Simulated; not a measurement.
# Deformation potentials of GeSb2Te4 (R3m) by GW, part 4 of 5

Wanted: gap changes of GeSb2Te4 (R3m) under several strains (per length; ions relaxed at each).

A semilocal functional, HSE06 and G0W0, plane waves, PAW. Known limits of the many-body steps: not at the basis limit; model gap, bands may invert with spin-orbit coupling; mesh may overstate the screening; no spin-orbit coupling.

So far. Step 16 (Uniaxial along z +3.0 %: G0W0): The gap on the mesh goes from 0.38 eV to 0.40 eV, a correction of +0.03 eV. Between the two edge states, bare exchange in place of the xc potential would open the gap by 1.66 eV, and correlation takes back 1.63 eV. The start differs from the 0.31 eV found before because this mesh misses an edge. Step 17 (Uniaxial along z +3.0 %: HSE06): The gap stands +0.16 eV against PBE, and the valence top moves to (0.500, 0.500, 0.500).

## Step 18: Biaxial in xy -0.5 %: relaxing the ions

This step: DFT, PBE, plane waves, PAW; PAW set soft_1.

The cell differs from the one that the last finished run ended in (a 14.529 → 14.116 Å, b 14.529 → 14.116 Å, c 14.529 → 14.116 Å, α 17.1 → 17.5°, β 17.1 → 17.5°, γ 17.1 → 17.5°).

The input, input.yaml:

```yaml
crystal:
  lattice:
    - [2.1439564303, 1.2378138222, 13.8970814052]
    - [-2.1439564303, 1.2378138222, 13.8970814052]
    - [0.0, -2.4756276443, 13.8970814052]
  atoms:
    - { symbol: Ge, position: [0.5706578119, 0.5706578119, 0.5706578119] }
    - { symbol: Sb, position: [0.4267295245, 0.4267295245, 0.4267295245] }
    - { symbol: Sb, position: [0.9974625179, 0.9974625179, 0.9974625179] }
    - { symbol: Te, position: [0.8703990203, 0.8703990203, 0.8703990203] }
    - { symbol: Te, position: [0.134247346, 0.134247346, 0.134247346] }
    - { symbol: Te, position: [0.7112635211, 0.7112635211, 0.7112635211] }
    - { symbol: Te, position: [0.2892392584, 0.2892392584, 0.2892392584] }
kpoints:
  mp_grid: { grid: [6, 6, 6] }
hamiltonian:
  xc: pbe
  pseudopotentials: { kind: paw, paw: { folder: soft_1 } }
scf:
  occupations: { method: fermi_dirac, width: 0.02 }
relax:
  f_tol: 0.01
output:
  write_density: true
  write_potential: true
  elf: true
  volumetric_format: npy
```

On the command line:

```bash
> dft run input.yaml --threads 2 --pin off --max-ram 92160MiB --backend cuda --events-out ev --progress --plain --runs-dir out --devices 1 --max-vram 13GiB
```

Numbers of over 12 decimals in the logs are rounded to 6 here.

Output:

```text
[...]
GPUs: using 1 of 1 available (devices: 1).
[...]
GPU FFT provider: cuFFT
GPU libraries: cuBLAS 13.8.2, cuFFT 12.4.0, cuSOLVER 12.3.4
Crystal: 7 atoms, lattice volume = 221.282 Å³
Basis set: ecut = 420 eV, 4301 PW (Γ), FFT grids on a1−a2, a2, −a2+a3, exchange–correlation on 60×192×60 points (8 copies of the dense FFT grid, shifted against one another)
[...]
F+E_penalty+E_count = -45185.11286725 eV   max|allowed force component| = 8.951e-3 eV/Å
  atoms:
    - { symbol: Ge, position: [0.570727, 0.570727, 0.570727] }
    - { symbol: Sb, position: [0.426869, 0.426869, 0.426869] }
    - { symbol: Sb, position: [0.997352, 0.997352, 0.997352] }
    - { symbol: Te, position: [0.870251, 0.870251, 0.870251] }
    - { symbol: Te, position: [0.134572, 0.134572, 0.134572] }
    - { symbol: Te, position: [0.711288, 0.711288, 0.711288] }
    - { symbol: Te, position: [0.288940, 0.288940, 0.288940] }
[key lines of the parts left out:]
SCF converged after 5 iterations
Free energy (F): -45185.112867 eV
Fermi energy:    9.148492 eV
```

Elapsed: 14 s, on 1 × NVIDIA H100 80GB HBM3 (shared by 6 runs) with 2 threads of AMD EPYC 7R13 (Zen 3), shared host; peak memory 1.2 GiB.

The steps of the relaxation:

```
step  energy less that of the first step (eV)  largest force component (eV/Å)
   1                                   0.0000                          0.0527
   2                                  -0.0004                          0.0386
   3                                  -0.0007                          0.0090
```

Forces are held to the 6 operations that the run works with; a distortion that breaks them can't arise in this run.

The atoms that moved most (Å):

```
atom     dx     dy      dz  length
 Te5  0.000  0.000   0.014   0.014
 Te7  0.000  0.000  -0.012   0.012
 Te4  0.000  0.000  -0.006   0.006
 Sb2  0.000  0.000   0.006   0.006
```

## Step 19: Biaxial in xy -0.5 %: PBE

The input, input.yaml:

```yaml
crystal:
  lattice:
    - [2.1439564303, 1.2378138222, 13.8970814052]
    - [-2.1439564303, 1.2378138222, 13.8970814052]
    - [0.0, -2.4756276443, 13.8970814052]
  atoms:
    - { symbol: Ge, position: [0.5707270915, 0.5707270915, 0.5707270915] }
    - { symbol: Sb, position: [0.4268692356, 0.4268692356, 0.4268692356] }
    - { symbol: Sb, position: [0.9973515323, 0.9973515323, 0.9973515323] }
    - { symbol: Te, position: [0.8702507872, 0.8702507872, 0.8702507872] }
    - { symbol: Te, position: [0.1345721226, 0.1345721226, 0.1345721226] }
    - { symbol: Te, position: [0.7112882538, 0.7112882538, 0.7112882538] }
    - { symbol: Te, position: [0.2889399772, 0.2889399772, 0.2889399772] }
kpoints:
  mp_grid: { grid: [6, 6, 6] }
  band_path:
    path:
      - [0.0, 0.0, 0.0]
      - [0.5, 0.5, 0.5]
      - [0.82799106, 0.17200894, 0.5]
      - [0.5, -0.17200894, 0.17200894]
      - [0.5, 0.0, 0.0]
      - [0.33600447, -0.33600447, 0.0]
      - [0.66399553, 0.0, 0.33600447]
      - [0.5, 0.0, 0.5]
      - [0.1, 0.0, 0.0]
      - [0.532799106, 0.467200894, 0.5]
      - [0.033600447, -0.033600447, 0.0]
    npoints: 1
hamiltonian:
  xc: pbe
  pseudopotentials: { kind: paw, paw: { folder: soft_1 } }
scf:
  occupations: { method: fermi_dirac, width: 0.02 }
  n_extra_bands: 6
output:
  eigenvalues: true
  forces: true
  stress: true
```

Output:

```text
[...]
GPUs: using 1 of 1 available (devices: 1).
[...]
GPU FFT provider: cuFFT
GPU libraries: cuBLAS 13.8.2, cuFFT 12.4.0, cuSOLVER 12.3.4
Crystal: 7 atoms, lattice volume = 221.282 Å³
Basis set: ecut = 420 eV, 4301 PW (Γ), FFT grids on a1−a3, a2−a3, a3, exchange–correlation on 60×60×192 points (8 copies of the dense FFT grid, shifted against one another)
[...]
k-point 0: bands = [... 50 lower, 7.6853, 7.6853, 8.0361, 8.8891, 9.4691, 9.4691, 9.4858, 10.2601, ... 2 higher]
  k-point 1: bands = [... 50 lower, 7.5605, 7.8175, 8.3944, 8.7926, 9.6655, 9.7037, 9.9917, 10.7923, ... 2 higher]
  k-point 2: bands = [... 50 lower, 6.8777, 7.5303, 7.7259, 8.0523, 9.9648, 10.1054, 10.6555, 10.8914, ... 2 higher]
  k-point 31: bands = [... 50 lower, 7.7857, 7.7857, 7.8116, 8.9638, 9.3589, 9.3589, 9.4333, 10.4343, ... 2 higher]
[key lines of the parts left out:]
SCF converged after 10 iterations
Free energy (F): -45185.112867 eV
Fermi energy:    9.148489 eV
P = ⅓ Tr σ = 0.4977 GPa (4.977 kbar)
```

Wall time 7.7 s (1 × NVIDIA H100 80GB HBM3 (shared by 6 runs) with 2 threads); peak memory 1 GiB; 9.2 s of CPU time.

Numbers from this step:

```
pressure             : 0.4977 GPa
gap                  : 0.2927 eV
valence top at       : k = (0.100, 0.000, 0.000)
conduction bottom at : k = (0.533, 0.467, 0.500)
least direct gap     : 0.3171 eV
```

The gap is indirect, with the least direct gap 0.02 eV higher.

## Step 20: Biaxial in xy -0.5 %: G0W0

This step: G0W0 on PBE, plane waves, PAW; PAW set soft_1.

input.yaml, the sections that differ from step 19:

```yaml
kpoints:
  mp_grid: { grid: [4, 4, 4] }
scf:
  occupations: { method: fixed }
gw:
  n_empty_bands: 840
  ecut_chi: 140
  qp_bands: [v2, c2]
  qp_kpoints: band_edges
  screening: { model: contour_deformation }
# crystal, hamiltonian: as in step 19
# output: removed
```

Output:

```text
GPUs: using 1 of 1 available (devices: 1).
[...]
GPU FFT provider: cuFFT
GPU libraries: cuBLAS 13.8.2, cuFFT 12.4.0, cuSOLVER 12.3.4
Crystal: 7 atoms, lattice volume = 221.282 Å³
Basis set: ecut = 420 eV, 4301 PW (Γ)
Bands: 65, of which v1, the nominal top of the filled ones, is band 54 counted from 1 (53 counted from 0)
Symmetry: 6 space group operations
[...]
k-points: 13 of 64 (time reversal used)
[...]
10    53      7.8205   -15.3129     1.0115   -13.9004  0.7233     7.4230     7.4195  root ?
[...]
12    53      7.8141   -14.7568     0.3725   -14.1036  0.7285     7.5283     7.5335  root
    12    54      8.9697   -12.6691    -0.9350   -13.3921  0.7452     8.7562     8.7578  root
    12    55      9.3544   -10.0066    -3.0242   -12.8659  0.7378     9.1904     9.1895  root
    12    56      9.3544   -10.0066    -3.0242   -12.8659  0.7378     9.1904     9.1895  root
[key lines of the parts left out:]
SCF converged after 10 iterations
Free energy (F): -45185.157290 eV
Fermi energy:    8.969709 eV
```

The job ended after 2.9 min (1 × NVIDIA H100 80GB HBM3 (shared by 6 runs) with 2 threads; peak memory 3.7 GiB).

Numbers from this step:

- bands summed: 894
- RPA ε∞ on this mesh (eigenvalues): 43.28, 44.37, 44.37
- plane waves in the screening matrix: 801
- G0W0 gap on the mesh: 0.4003 eV
- k of the valence top: -0.5, -0.5, -0.5
- k of the conduction bottom: 0, -0.5, -0.5
- starting gap on the mesh: 0.3423 eV
- least direct G0W0 gap on the computed points: 0.4317 eV

The gap on the mesh goes from 0.34 eV to 0.40 eV, a correction of +0.06 eV. Between the two edge states, bare exchange in place of the xc potential would open the gap by 1.99 eV, and correlation takes back 1.93 eV. The start differs from the 0.29 eV found before because this mesh misses an edge.

## Step 21: Biaxial in xy -0.5 %: HSE06

This step: DFT, HSE06, plane waves, PAW; PAW set soft_1.

input.yaml: that of step 20 with these lines changed.

```diff
@@ -15,4 +15,18 @@
   mp_grid: { grid: [4, 4, 4] }
+  band_path:
+    path:
+      - [0.0, 0.0, 0.0]
+      - [0.5, 0.5, 0.5]
+      - [0.82799106, 0.17200894, 0.5]
+      - [0.5, -0.17200894, 0.17200894]
+      - [0.5, 0.0, 0.0]
+      - [0.33600447, -0.33600447, 0.0]
+      - [0.66399553, 0.0, 0.33600447]
+      - [0.5, 0.0, 0.5]
+      - [0.1, 0.0, 0.0]
+      - [0.532799106, 0.467200894, 0.5]
+      - [0.033600447, -0.033600447, 0.0]
+    npoints: 1
 hamiltonian:
-  xc: pbe
+  xc: hse06
   pseudopotentials: { kind: paw, paw: { folder: soft_1 } }
@@ -20,7 +34,4 @@
   occupations: { method: fixed }
-gw:
-  n_empty_bands: 840
-  ecut_chi: 140
-  qp_bands: [v2, c2]
-  qp_kpoints: band_edges
-  screening: { model: contour_deformation }
+  n_extra_bands: 6
+output:
+  eigenvalues: true
```

Output:

```text
[...]
GPUs: using 1 of 1 available (devices: 1).
[...]
GPU FFT provider: cuFFT
GPU libraries: cuBLAS 13.8.2, cuFFT 12.4.0, cuSOLVER 12.3.4
Crystal: 7 atoms, lattice volume = 221.282 Å³
Basis set: ecut = 420 eV, 4301 PW (Γ), FFT grids on a1−a3, a2−a3, a3
Bands: 60, of which v1, the nominal top of the filled ones, is band 54 counted from 1 (53 counted from 0)
Symmetry: 6 space group operations
[...]
k-points: 13 of 64 (time reversal used)
[...]
Fermi energy:    8.934620 eV
[...]
--- Band table (eV; the first three rows and the last of 13) ---
  k-point 0: bands = [... 50 lower, 7.2552, 7.2552, 7.9034, 8.7925, 9.4820, 9.4820, 9.5113, 10.3943, ... 2 higher]
  k-point 1: bands = [... 50 lower, 6.8719, 7.2446, 7.8705, 8.1843, 9.9987, 10.0206, 10.4633, 11.1062, ... 2 higher]
  k-point 2: bands = [... 50 lower, 6.7736, 6.9279, 7.2771, 7.6505, 9.7191, 10.0082, 10.2278, 11.0489, ... 2 higher]
  k-point 12: bands = [... 50 lower, 7.3666, 7.3666, 7.5687, 8.9346, 9.3717, 9.3717, 9.4064, 10.5995, ... 2 higher]
[key lines of the parts left out:]
Free energy (F): -45211.823259 eV
```

Run time: 79 s. Hardware: 1 × NVIDIA H100 80GB HBM3 (shared by 6 runs) with 2 threads; peak memory 2.2 GiB; 2.1 min of CPU time.

Numbers from this step:

```yaml
gap: 0.3882 eV
valence_top_at: T
conduction_bottom_at: k = (0.533, 0.467, 0.500)
least_direct_gap: 0.4371 eV
```

The gap stands +0.10 eV against PBE, and the valence top moves to (0.500, 0.500, 0.500).

## Step 22: Uniaxial along x -1.0 %: relaxing the ions

This step: DFT, PBE, plane waves, PAW; PAW set soft_1.

The input, input.yaml:

```yaml
crystal:
  lattice:
    - [2.1331827799, 1.2440339921, 13.8970814052]
    - [-2.1331827799, 1.2440339921, 13.8970814052]
    - [0.0, -2.4880679842, 13.8970814052]
  atoms:
    - { symbol: Ge, position: [0.5706578119, 0.5706578119, 0.5706578119] }
    - { symbol: Sb, position: [0.4267295245, 0.4267295245, 0.4267295245] }
    - { symbol: Sb, position: [0.9974625179, 0.9974625179, 0.9974625179] }
    - { symbol: Te, position: [0.8703990203, 0.8703990203, 0.8703990203] }
    - { symbol: Te, position: [0.134247346, 0.134247346, 0.134247346] }
    - { symbol: Te, position: [0.7112635211, 0.7112635211, 0.7112635211] }
    - { symbol: Te, position: [0.2892392584, 0.2892392584, 0.2892392584] }
kpoints:
  mp_grid: { grid: [6, 6, 6] }
hamiltonian:
  xc: pbe
  pseudopotentials: { kind: paw, paw: { folder: soft_1 } }
scf:
  occupations: { method: fermi_dirac, width: 0.02 }
relax:
  f_tol: 0.01
output:
  write_density: true
  write_potential: true
  elf: true
  volumetric_format: npy
```

Output:

```text
[...]
GPUs: using 1 of 1 available (devices: 1).
[...]
GPU FFT provider: cuFFT
GPU libraries: cuBLAS 13.8.2, cuFFT 12.4.0, cuSOLVER 12.3.4
Crystal: 7 atoms, lattice volume = 221.276 Å³
Basis set: ecut = 420 eV, 4313 PW (Γ), FFT grids on a1−a2, a2, −a2+a3, exchange–correlation on 60×192×60 points (8 copies of the dense FFT grid, shifted against one another)
[...]
F+E_penalty+E_count = -45185.11100066 eV   max|allowed force component| = 9.229e-3 eV/Å
  atoms:
    - { symbol: Ge, position: [0.569568, 0.569568, 0.573046] }
    - { symbol: Sb, position: [0.428472, 0.428472, 0.423678] }
    - { symbol: Sb, position: [0.996883, 0.996883, 0.998275] }
    - { symbol: Te, position: [0.868669, 0.868669, 0.873414] }
    - { symbol: Te, position: [0.136876, 0.136876, 0.129978] }
    - { symbol: Te, position: [0.711821, 0.711821, 0.710210] }
    - { symbol: Te, position: [0.287711, 0.287711, 0.291398] }
[key lines of the parts left out:]
SCF converged after 5 iterations
Free energy (F): -45185.111001 eV
Fermi energy:    9.146023 eV
```

It took 32 s on 1 × NVIDIA H100 80GB HBM3 (shared by 6 runs) with 2 threads; peak memory 1.4 GiB.

Relaxation path:

```
step  energy less that of the first step (eV)  largest force component (eV/Å)
   1                                   0.0000                          0.0528
   2                                  -0.0007                          0.0391
   3                                  -0.0010                          0.0092
```

The run keeps the 2 symmetry operations that it works with, so distortions that break them were not tested.

The atoms that moved most (Å):

```
atom     dx      dy      dz  length
 Te5  0.000   0.017   0.014   0.022
 Te7  0.000  -0.009  -0.012   0.015
 Sb2  0.000   0.012   0.006   0.013
 Te4  0.000  -0.012  -0.006   0.013
 Ge1  0.000  -0.009   0.003   0.009
 Sb3  0.000  -0.003  -0.005   0.006
```

Final coordinates:

```cif
data_structure
_symmetry_space_group_name_H-M 'P 1'
_symmetry_Int_Tables_number 1
_cell_length_a 14.1148
_cell_length_b 14.1148
_cell_length_c 14.1181
_cell_angle_alpha 17.516
_cell_angle_beta 17.516
_cell_angle_gamma 17.385
_cell_volume 221.28
loop_
_atom_site_label
_atom_site_type_symbol
_atom_site_fract_x
_atom_site_fract_y
_atom_site_fract_z
_atom_site_occupancy
Ge1 Ge 0.56957 0.56957 0.57305 1
Sb2 Sb 0.42847 0.42847 0.42368 1
Sb3 Sb 0.99688 0.99688 0.99827 1
Te4 Te 0.86867 0.86867 0.87341 1
Te5 Te 0.13688 0.13688 0.12998 1
Te6 Te 0.71182 0.71182 0.71021 1
Te7 Te 0.28771 0.28771 0.29140 1
```

## Step 23: Uniaxial along x -1.0 %: PBE

The input, input.yaml:

```yaml
crystal:
  lattice:
    - [2.1331827799, 1.2440339921, 13.8970814052]
    - [-2.1331827799, 1.2440339921, 13.8970814052]
    - [0.0, -2.4880679842, 13.8970814052]
  atoms:
    - { symbol: Ge, position: [0.569567992, 0.569567992, 0.5730461762] }
    - { symbol: Sb, position: [0.4284717615, 0.4284717615, 0.4236775994] }
    - { symbol: Sb, position: [0.9968825326, 0.9968825326, 0.9982746647] }
    - { symbol: Te, position: [0.868669424, 0.868669424, 0.8734144101] }
    - { symbol: Te, position: [0.1368755112, 0.1368755112, 0.1299776921] }
    - { symbol: Te, position: [0.7118208189, 0.7118208189, 0.7102102666] }
    - { symbol: Te, position: [0.2877109598, 0.2877109598, 0.2913981909] }
kpoints:
  mp_grid: { grid: [6, 6, 6] }
  band_path:
    path:
      - [0.0, 0.0, 0.0]
      - [0.5, 0.5, 0.5]
      - [0.82799106, 0.17200894, 0.5]
      - [0.5, -0.17200894, 0.17200894]
      - [0.5, 0.0, 0.0]
      - [0.33600447, -0.33600447, 0.0]
      - [0.66399553, 0.0, 0.33600447]
      - [0.5, 0.0, 0.5]
      - [0.1, 0.0, 0.0]
      - [0.532799106, 0.467200894, 0.5]
      - [0.033600447, -0.033600447, 0.0]
    npoints: 1
hamiltonian:
  xc: pbe
  pseudopotentials: { kind: paw, paw: { folder: soft_1 } }
scf:
  occupations: { method: fermi_dirac, width: 0.02 }
  n_extra_bands: 6
output:
  eigenvalues: true
  forces: true
  stress: true
  write_density: true
  write_potential: true
  elf: true
  volumetric_format: npy
```

Output:

```text
[...]
GPUs: using 1 of 1 available (devices: 1).
[...]
GPU FFT provider: cuFFT
GPU libraries: cuBLAS 13.8.2, cuFFT 12.4.0, cuSOLVER 12.3.4
Crystal: 7 atoms, lattice volume = 221.276 Å³
Basis set: ecut = 420 eV, 4313 PW (Γ), FFT grids on a1−a2, a2, −a2+a3, exchange–correlation on 60×192×60 points (8 copies of the dense FFT grid, shifted against one another)
[...]
k-point 0: bands = [... 50 lower, 7.6606, 7.7104, 8.0386, 8.8889, 9.4178, 9.4920, 9.5171, 10.2368, ... 2 higher]
  k-point 1: bands = [... 50 lower, 7.5621, 7.8493, 8.3855, 8.8340, 9.6910, 9.7223, 9.9651, 10.8228, ... 2 higher]
  k-point 2: bands = [... 50 lower, 6.9117, 7.5709, 7.7308, 8.1039, 10.0170, 10.1352, 10.6533, 10.9225, ... 2 higher]
  k-point 67: bands = [... 50 lower, 7.7510, 7.8128, 7.8200, 8.9604, 9.3373, 9.3798, 9.4408, 10.4053, ... 2 higher]
[key lines of the parts left out:]
SCF converged after 10 iterations
Free energy (F): -45185.111001 eV
Fermi energy:    9.146020 eV
P = ⅓ Tr σ = 0.4998 GPa (4.998 kbar)
```

The job ended after 22 s (1 × NVIDIA H100 80GB HBM3 (shared by 6 runs) with 2 threads; peak memory 1.3 GiB).

This step gave:

```
pressure             : 0.4998 GPa
gap                  : 0.2277 eV
valence top at       : k = (0.167, 0.167, 0.333)
conduction bottom at : k = (0.533, 0.467, 0.500)
least direct gap     : 0.3118 eV
```

The gap is indirect, with the least direct gap 0.08 eV higher.

[end of part 4 of 5]

[Paths, hosts, dates, memory and timing lines, banners, echoed tables and standing remarks are left out of the program output.]

[Logs are printed without paths, hosts, clocks, repeated set-up lines and the standing remarks that a program may print on its own settings, such as how far it seeks lower states.]

[Runs of the session that timed out or met a known fault of the program may be left out.]

[Cells called generated may have been cut or substituted from an entry of the Crystallography Open Database or the Materials Project.]

[Hosts, paths, dates, database ids (printed as entryN), source tags and the programs' standing remarks are cut or masked in the printed files.]
